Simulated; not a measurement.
# ZnO (P6_3mc): the host for defect calculations, part 3 of 3

Aim: the runs on the perfect crystal ZnO (P6_3mc) that a defect calculation needs first.

Plane-wave PAW DFT, PBE; relaxation of the host's cell and atoms; PAW set soft_1 (the session's first sound run).

So far. Step 3 (Dielectric tensors of the host): The principal values of the electronic dielectric tensor are 5.21, 5.21 and 5.27. The principal values of the static dielectric tensor are 10.46, 10.46 and 11.47.

## Step 7: Defect free supercell relaxed from displaced atoms

This step: plane-wave PAW DFT, PBE; relaxation of the defect-free supercell from random displacements, a test of the host's stability; PAW set soft_1.

File pristine.rattled/input.yaml:

```yaml
crystal:
  lattice:
    - [9.8398887565, 0.0, 0.0]
    - [-4.9199443782, 8.5215936335, 0.0]
    - [0.0, 0.0, 10.5879367834]
  atoms:
    - { symbol: Zn, position: [0.2222222222, 0.1111111111, 0.2507293122] }
    - { symbol: Zn, position: [0.1111111111, 0.2222222222, 0.0007293122] }
    - { symbol: O, position: [0.1111111111, 0.2222222222, 0.1902706878] }
    - { symbol: O, position: [0.2222222222, 0.1111111111, 0.4402706878] }
    - { symbol: Zn, position: [0.2222222222, 0.1111111111, 0.7507293123] }
    - { symbol: Zn, position: [0.1111111111, 0.2222222222, 0.5007293122] }
    - { symbol: O, position: [0.1111111111, 0.2222222222, 0.6902706878] }
    - { symbol: O, position: [0.2222222222, 0.1111111111, 0.9402706878] }
    - { symbol: Zn, position: [0.2222222222, 0.4444444444, 0.2507293122] }
    - { symbol: Zn, position: [0.1111111111, 0.5555555556, 0.0007293122] }
    - { symbol: O, position: [0.1111111111, 0.5555555556, 0.1902706878] }
    - { symbol: O, position: [0.2222222222, 0.4444444444, 0.4402706878] }
    - { symbol: Zn, position: [0.2222222222, 0.4444444444, 0.7507293123] }
    - { symbol: Zn, position: [0.1111111111, 0.5555555556, 0.5007293122] }
    - { symbol: O, position: [0.1111111111, 0.5555555556, 0.6902706878] }
    - { symbol: O, position: [0.2222222222, 0.4444444444, 0.9402706878] }
    - { symbol: Zn, position: [0.2222222222, 0.7777777778, 0.2507293122] }
    - { symbol: Zn, position: [0.1111111111, 0.8888888889, 0.0007293122] }
    - { symbol: O, position: [0.1111111111, 0.8888888889, 0.1902706878] }
    - { symbol: O, position: [0.2222222222, 0.7777777778, 0.4402706878] }
    - { symbol: Zn, position: [0.2222222222, 0.7777777778, 0.7507293123] }
    - { symbol: Zn, position: [0.1111111111, 0.8888888889, 0.5007293122] }
    - { symbol: O, position: [0.1111111111, 0.8888888889, 0.6902706878] }
    - { symbol: O, position: [0.2222222222, 0.7777777778, 0.9402706878] }
    - { symbol: Zn, position: [0.5555555556, 0.1111111111, 0.2507293122] }
    - { symbol: Zn, position: [0.4444444444, 0.2222222222, 0.0007293122] }
    - { symbol: O, position: [0.4444444444, 0.2222222222, 0.1902706878] }
    - { symbol: O, position: [0.5555555556, 0.1111111111, 0.4402706878] }
    - { symbol: Zn, position: [0.5555555556, 0.1111111111, 0.7507293123] }
    - { symbol: Zn, position: [0.4444444444, 0.2222222222, 0.5007293122] }
    - { symbol: O, position: [0.4444444444, 0.2222222222, 0.6902706878] }
    - { symbol: O, position: [0.5555555556, 0.1111111111, 0.9402706878] }
    - { symbol: Zn, position: [0.5555555556, 0.4444444444, 0.2507293122] }
    - { symbol: Zn, position: [0.4444444444, 0.5555555556, 0.0007293122] }
    - { symbol: O, position: [0.4444444444, 0.5555555556, 0.1902706878] }
    - { symbol: O, position: [0.5555555556, 0.4444444444, 0.4402706878] }
    - { symbol: Zn, position: [0.5555555556, 0.4444444444, 0.7507293123] }
    - { symbol: Zn, position: [0.4444444444, 0.5555555556, 0.5007293122] }
    - { symbol: O, position: [0.4444444444, 0.5555555556, 0.6902706878] }
    - { symbol: O, position: [0.5555555556, 0.4444444444, 0.9402706878] }
    - { symbol: Zn, position: [0.5555555556, 0.7777777778, 0.2507293122] }
    - { symbol: Zn, position: [0.4444444444, 0.8888888889, 0.0007293122] }
    - { symbol: O, position: [0.4444444444, 0.8888888889, 0.1902706878] }
    - { symbol: O, position: [0.5555555556, 0.7777777778, 0.4402706878] }
    - { symbol: Zn, position: [0.5555555556, 0.7777777778, 0.7507293123] }
    - { symbol: Zn, position: [0.4444444444, 0.8888888889, 0.5007293122] }
    - { symbol: O, position: [0.4444444444, 0.8888888889, 0.6902706878] }
    - { symbol: O, position: [0.5555555556, 0.7777777778, 0.9402706878] }
    - { symbol: Zn, position: [0.8888888889, 0.1111111111, 0.2507293122] }
    - { symbol: Zn, position: [0.7777777778, 0.2222222222, 0.0007293122] }
    - { symbol: O, position: [0.7777777778, 0.2222222222, 0.1902706878] }
    - { symbol: O, position: [0.8888888889, 0.1111111111, 0.4402706878] }
    - { symbol: Zn, position: [0.8888888889, 0.1111111111, 0.7507293123] }
    - { symbol: Zn, position: [0.7777777778, 0.2222222222, 0.5007293122] }
    - { symbol: O, position: [0.7777777778, 0.2222222222, 0.6902706878] }
    - { symbol: O, position: [0.8888888889, 0.1111111111, 0.9402706878] }
    - { symbol: Zn, position: [0.8888888889, 0.4444444444, 0.2507293122] }
    - { symbol: Zn, position: [0.7777777778, 0.5555555556, 0.0007293122] }
    - { symbol: O, position: [0.7777777778, 0.5555555556, 0.1902706878] }
    - { symbol: O, position: [0.8888888889, 0.4444444444, 0.4402706878] }
    - { symbol: Zn, position: [0.8888888889, 0.4444444444, 0.7507293123] }
    - { symbol: Zn, position: [0.7777777778, 0.5555555556, 0.5007293122] }
    - { symbol: O, position: [0.7777777778, 0.5555555556, 0.6902706878] }
    - { symbol: O, position: [0.8888888889, 0.4444444444, 0.9402706878] }
    - { symbol: Zn, position: [0.8888888889, 0.7777777778, 0.2507293122] }
    - { symbol: Zn, position: [0.7777777778, 0.8888888889, 0.0007293122] }
    - { symbol: O, position: [0.7777777778, 0.8888888889, 0.1902706878] }
    - { symbol: O, position: [0.8888888889, 0.7777777778, 0.4402706878] }
    - { symbol: Zn, position: [0.8888888889, 0.7777777778, 0.7507293123] }
    - { symbol: Zn, position: [0.7777777778, 0.8888888889, 0.5007293122] }
    - { symbol: O, position: [0.7777777778, 0.8888888889, 0.6902706878] }
    - { symbol: O, position: [0.8888888889, 0.7777777778, 0.9402706878] }
basis:
  ecutwfc: 420
  xc_grid: 2
hamiltonian:
  xc: pbe
  pseudopotentials: { kind: paw, paw: { folder: soft_1 } }
kpoints:
  mp_grid: { grid: [1, 1, 1] }
scf:
  occupations: { method: fermi_dirac, width: 0.01 }
  max_iter: 80
output:
  forces: true
relax:
  f_tol: 0.01
  max_steps: 120
  random_displacement: { amplitude: 0.08, seed: 55 }
checkpoint:
  write: "../pristine.rattled.run"
  compress: false
  write_wavefunctions: false
  write_every: 100000
```

Launch:

```bash
$ dft run input.yaml --threads 4 --pin off --max-ram 7536MiB --backend cpu --events-out ev --progress --plain --runs-dir out
```

Numbers of over 12 decimals in the logs are rounded to 6 here.

Log:

```text
[...]
Crystal: 72 atoms, lattice volume = 887.815 Å³
Basis set: ecut = 420 eV, 17399 PW (Γ), exchange–correlation on 144×144×144 points (8 copies of the dense FFT grid, shifted against one another)
Bands: 396, of which v1, the nominal top of the filled ones, is band 324 counted from 1 (323 counted from 0)
Symmetry: 1 space group operations
k-points: 1
[...]
SCF iter   1: F=—  HF=-139939.185731 eV  |F-HF|=—  |Δ(HF+E_count)|=         —  Δρ=1.08e-1  dr2=5.53e1  ethr=3.10e-3  ⟨swp⟩=6.0  Hψ=1569  notcnv=0  defer=55
[...]
SCF iter  10: F=-139922.341250 eV  HF=-139922.341253 eV  |F-HF|=3.60e-6  |Δ(HF+E_count)|=   1.14e-5  Δρ=2.18e-5  dr2=2.25e-6  ethr=3.86e-10  ⟨swp⟩=4.0  Hψ=1336  notcnv=0
SCF 1 converged in 10 iterations: F = -139922.341250 eV  dr2 = 2.25e-6
[...]
relax step   1: F+E_penalty+E_count = -139922.34124964 eV  Δ(F+E_penalty+E_count) = +0.000e0 eV  max|allowed force component| = 1.816e0 eV/Å  Δτ_max = 0.0000 Å  (10 SCF iters, dr2 threshold 2.50e-6 eV, accepted)
[...]
relax step   2: F+E_penalty+E_count = -139923.61599830 eV  Δ(F+E_penalty+E_count) = -1.275e0 eV  max|allowed force component| = 1.053e0 eV/Å  Δτ_max = 0.0529 Å  (6 SCF iters, dr2 threshold 1.00e-4 eV, accepted)
relax step   3: F+E_penalty+E_count = -139924.48837610 eV  Δ(F+E_penalty+E_count) = -8.724e-1 eV  max|allowed force component| = 1.549e-2 eV/Å  Δτ_max = 0.0844 Å  (7 SCF iters, dr2 threshold 6.93e-5 eV, accepted)
relax step   4: F+E_penalty+E_count = -139924.48838180 eV  Δ(F+E_penalty+E_count) = -5.697e-6 eV  max|allowed force component| = 1.555e-2 eV/Å  Δτ_max = 0.0000 Å  (5 SCF iters, accepted)
SCF iter   1: F=—  HF=-139924.488357 eV  |F-HF|=—  |Δ(HF+E_count)|=         —  Δρ=4.24e-4  dr2=6.48e-4  ethr=1.30e-6  ⟨swp⟩=3.0  Hψ=902  notcnv=0  defer=63
[...]
SCF iter   6: F=-139924.488750 eV  HF=-139924.488750 eV  |F-HF|=9.11e-8  |Δ(HF+E_count)|=   5.57e-8  Δρ=3.68e-6  dr2=7.34e-8  ethr=1.54e-11  ⟨swp⟩=4.0  Hψ=1334  notcnv=0
SCF 5 converged in 6 iterations: F = -139924.488750 eV  dr2 = 7.34e-8
relax step   5: F+E_penalty+E_count = -139924.48875021 eV  Δ(F+E_penalty+E_count) = -3.684e-4 eV  max|allowed force component| = 3.636e-4 eV/Å  Δτ_max = 0.0036 Å  (6 SCF iters, accepted)
SCF converged after 6 iterations
Free energy (F): -139924.488750 eV
[...]
Internal energy: -139924.488750 eV  (E = F + TS)
E sigma→0 (E₀):  -139924.488750 eV
Fermi energy:    7.074052 eV
[...]
--- Forces (eV/Å), atoms counted from 1 ---
  atom   1  Zn    -0.00016077    -0.00007016     0.00003301
  atom   2  Zn     0.00007216     0.00017463    -0.00033233
  atom   3  O     -0.00000792    -0.00005398    -0.00005787
  atom   4  O     -0.00016977    -0.00005796     0.00010861
  atom   5  Zn     0.00008266    -0.00036358    -0.00001279
  atom   6  Zn     0.00010057     0.00010551     0.00022909
  atom   7  O      0.00007436    -0.00008202     0.00004520
  atom   8  O      0.00003691    -0.00012776     0.00012958
  atom   9  Zn     0.00027313    -0.00004338    -0.00005283
  atom  10  Zn     0.00020747    -0.00011697    -0.00000852
  atom  11  O      0.00010167    -0.00011938     0.00001170
  atom  12  O      0.00023520    -0.00007159    -0.00006319
  atom  13  Zn     0.00035933    -0.00000599    -0.00008856
  atom  14  Zn     0.00028911    -0.00007127    -0.00007386
  atom  15  O      0.00016834    -0.00010151    -0.00010168
  atom  16  O      0.00007637     0.00006689    -0.00009306
  atom  17  Zn     0.00003738    -0.00006900    -0.00023253
  atom  18  Zn    -0.00013716    -0.00019152    -0.00001318
  atom  19  O     -0.00009578    -0.00006567    -0.00001386
  atom  20  O     -0.00003642    -0.00010681    -0.00013387
  atom  21  Zn    -0.00010782    -0.00025426     0.00022682
  atom  22  Zn    -0.00002253    -0.00035582    -0.00020410
  atom  23  O     -0.00001432    -0.00012614     0.00003683
  atom  24  O      0.00002096    -0.00002518     0.00023207
  atom  25  Zn    -0.00005116    -0.00002134    -0.00002574
  atom  26  Zn    -0.00012712    -0.00011418     0.00014384
  atom  27  O     -0.00007427     0.00010594    -0.00001192
  atom  28  O     -0.00005456     0.00010637    -0.00004459
  atom  29  Zn    -0.00007872    -0.00008555    -0.00002178
  atom  30  Zn    -0.00005102    -0.00004957     0.00001417
  atom  31  O     -0.00005410    -0.00014862     0.00018299
  atom  32  O     -0.00010146     0.00007321     0.00022759
  atom  33  Zn     0.00017160     0.00008035    -0.00031913
  atom  34  Zn     0.00005869     0.00016371    -0.00005087
  atom  35  O      0.00013493     0.00018110    -0.00016317
  atom  36  O      0.00004997    -0.00008621     0.00003670
  atom  37  Zn     0.00010830    -0.00012028     0.00029937
  atom  38  Zn     0.00020627     0.00012934    -0.00019460
  atom  39  O      0.00027837     0.00000711    -0.00011750
  atom  40  O     -0.00012447    -0.00008742     0.00011989
[...]
atom  61  Zn     0.00016945     0.00004752    -0.00005465
  atom  62  Zn     0.00003952    -0.00021102     0.00018738
  atom  63  O      0.00005841    -0.00009108     0.00025170
  atom  64  O      0.00000863     0.00001262     0.00011465
  atom  65  Zn    -0.00024253    -0.00005864    -0.00001953
  atom  66  Zn    -0.00004261     0.00017266    -0.00011490
  atom  67  O      0.00006457     0.00012537     0.00004764
  atom  68  O     -0.00008684    -0.00005845     0.00002086
  atom  69  Zn    -0.00025830     0.00002005     0.00000433
  atom  70  Zn    -0.00018498     0.00019622     0.00003400
  atom  71  O     -0.00012144     0.00018580     0.00007704
  atom  72  O     -0.00008905     0.00002064    -0.00007933
  max |Σ_I F_I| component: 1.42e-4 eV/Å
--- Relaxed structure (5 steps of the walk, 5 accepted, 0 SCFs on fresh bases) ---
  F+E_penalty+E_count = -139924.48875021 eV   max|allowed force component| = 3.636e-4 eV/Å
  atoms:
    - { symbol: Zn, position: [0.221065, 0.110943, 0.251078] }
    - { symbol: Zn, position: [0.109924, 0.222033, 0.001096] }
    - { symbol: O, position: [0.109929, 0.222037, 0.190351] }
    - { symbol: O, position: [0.221067, 0.110955, 0.440335] }
    - { symbol: Zn, position: [0.221067, 0.110970, 0.751084] }
    - { symbol: Zn, position: [0.109934, 0.222047, 0.501074] }
    - { symbol: O, position: [0.109936, 0.222054, 0.690333] }
    - { symbol: O, position: [0.221061, 0.110951, 0.940340] }
    - { symbol: Zn, position: [0.221024, 0.444264, 0.251086] }
    - { symbol: Zn, position: [0.109930, 0.555390, 0.001083] }
    - { symbol: O, position: [0.109930, 0.555387, 0.190340] }
    - { symbol: O, position: [0.221027, 0.444273, 0.440343] }
    - { symbol: Zn, position: [0.221019, 0.444269, 0.751093] }
    - { symbol: Zn, position: [0.109924, 0.555392, 0.501091] }
    - { symbol: O, position: [0.109928, 0.555396, 0.690347] }
    - { symbol: O, position: [0.221027, 0.444257, 0.940349] }
    - { symbol: Zn, position: [0.221057, 0.777605, 0.251096] }
    - { symbol: Zn, position: [0.109961, 0.888728, 0.001079] }
    - { symbol: O, position: [0.109956, 0.888720, 0.190337] }
    - { symbol: O, position: [0.221061, 0.777615, 0.440351] }
    - { symbol: Zn, position: [0.221072, 0.777627, 0.751074] }
    - { symbol: Zn, position: [0.109962, 0.888742, 0.501090] }
    - { symbol: O, position: [0.109958, 0.888741, 0.690345] }
    - { symbol: O, position: [0.221060, 0.777607, 0.940332] }
    - { symbol: Zn, position: [0.554389, 0.110924, 0.251080] }
    - { symbol: Zn, position: [0.443289, 0.222051, 0.001076] }
    - { symbol: O, position: [0.443284, 0.222040, 0.190336] }
    - { symbol: O, position: [0.554392, 0.110936, 0.440338] }
    - { symbol: Zn, position: [0.554392, 0.110940, 0.751082] }
    - { symbol: Zn, position: [0.443287, 0.222052, 0.501082] }
    - { symbol: O, position: [0.443287, 0.222059, 0.690337] }
    - { symbol: O, position: [0.554385, 0.110922, 0.940338] }
    - { symbol: Zn, position: [0.554372, 0.444257, 0.251093] }
    - { symbol: Zn, position: [0.443251, 0.555353, 0.001085] }
    - { symbol: O, position: [0.443248, 0.555350, 0.190343] }
    - { symbol: O, position: [0.554379, 0.444277, 0.440347] }
    - { symbol: Zn, position: [0.554385, 0.444285, 0.751073] }
    - { symbol: Zn, position: [0.443243, 0.555364, 0.501094] }
    - { symbol: O, position: [0.443245, 0.555373, 0.690349] }
    - { symbol: O, position: [0.554388, 0.444271, 0.940333] }
    - { symbol: Zn, position: [0.554382, 0.777569, 0.251083] }
    - { symbol: Zn, position: [0.443276, 0.888701, 0.001091] }
    - { symbol: O, position: [0.443278, 0.888696, 0.190348] }
    - { symbol: O, position: [0.554384, 0.777583, 0.440339] }
    - { symbol: Zn, position: [0.554382, 0.777596, 0.751090] }
    - { symbol: Zn, position: [0.443294, 0.888713, 0.501075] }
    - { symbol: O, position: [0.443291, 0.888721, 0.690333] }
    - { symbol: O, position: [0.554377, 0.777580, 0.940345] }
    - { symbol: Zn, position: [0.887702, 0.110907, 0.251092] }
    - { symbol: Zn, position: [0.776610, 0.222031, 0.001076] }
    - { symbol: O, position: [0.776610, 0.222032, 0.190335] }
    - { symbol: O, position: [0.887707, 0.110922, 0.440346] }
    - { symbol: Zn, position: [0.887715, 0.110915, 0.751074] }
    - { symbol: Zn, position: [0.776612, 0.222049, 0.501091] }
    - { symbol: O, position: [0.776615, 0.222046, 0.690345] }
    - { symbol: O, position: [0.887710, 0.110911, 0.940334] }
    - { symbol: Zn, position: [0.887707, 0.444249, 0.251082] }
    - { symbol: Zn, position: [0.776602, 0.555373, 0.001094] }
    - { symbol: O, position: [0.776598, 0.555368, 0.190350] }
    - { symbol: O, position: [0.887708, 0.444267, 0.440339] }
    - { symbol: Zn, position: [0.887703, 0.444269, 0.751086] }
    - { symbol: Zn, position: [0.776609, 0.555393, 0.501073] }
    - { symbol: O, position: [0.776606, 0.555388, 0.690330] }
    - { symbol: O, position: [0.887707, 0.444259, 0.940342] }
    - { symbol: Zn, position: [0.887738, 0.777598, 0.251079] }
    - { symbol: Zn, position: [0.776601, 0.888689, 0.001084] }
    - { symbol: O, position: [0.776603, 0.888690, 0.190341] }
    - { symbol: O, position: [0.887742, 0.777614, 0.440336] }
    - { symbol: Zn, position: [0.887738, 0.777603, 0.751089] }
    - { symbol: Zn, position: [0.776606, 0.888694, 0.501083] }
    - { symbol: O, position: [0.776604, 0.888692, 0.690340] }
    - { symbol: O, position: [0.887731, 0.777595, 0.940346] }
```

Run time: 33 s. Hardware: 4 threads of Arm Neoverse V2, shared host; peak memory 1.3 GiB; 2.1 min of CPU time.

Relaxation path:

```csv
step,energy less that of the first step (eV),largest force component (eV/Å)
1,0.0000,1.8156
2,-1.2747,1.0532
3,-2.1471,0.0155
4,-2.1471,0.0155
5,-2.1475,0.0004
```

The relaxation ends 30 meV an atom lower than the displaced start, with a largest force component of 3.6e-4 eV/Å.

## Step 8: Results

| Quantity | Value |
| --- | --- |
| primitive cell vectors, lengths | 3.280, 3.280, 5.294 Å |
| electronic dielectric constant | principal values (5.21, 5.21, 5.27) |
| static dielectric constant | principal values (10.46, 10.46, 11.47) |
| gap on the k-mesh of the response run (PBE) | 0.74 eV |
| supercell relaxed in its symmetry less the displaced and relaxed one | 0.000 eV |
| energy an atom at the zone centre alone less that on the dense mesh | 0.030 eV |

What this shows: Step 7: The energy fell by 2.147 eV from the randomly displaced start; the atoms end within 0.005 Å of the sites as typed, once the mean shift is taken out. The displaced cell ends within 0.01 eV of the symmetric one relaxed in its symmetry, so no lower structure shows in this supercell. The k-mesh can miss the band edges, so this gap is an upper bound at this level. All at zero temperature.

[Logs are printed without paths, hosts, clocks, repeated set-up lines and the standing remarks that a program may print on its own settings, such as how far it seeks lower states.]

[Hosts, paths, dates, database ids (printed as entryN), source tags and the programs' standing remarks are cut or masked in the printed files.]

[Runs of the host that timed out are not shown.]

[For some hosts the program warned that the k-mesh of the response run may be too coarse for force constants and the static dielectric constant; such warnings are not always shown.]

[The program warned that the k-mesh of a response run behind this text may be too coarse: force constants, and the static dielectric constant and all else formed from them, are not shown converged.]
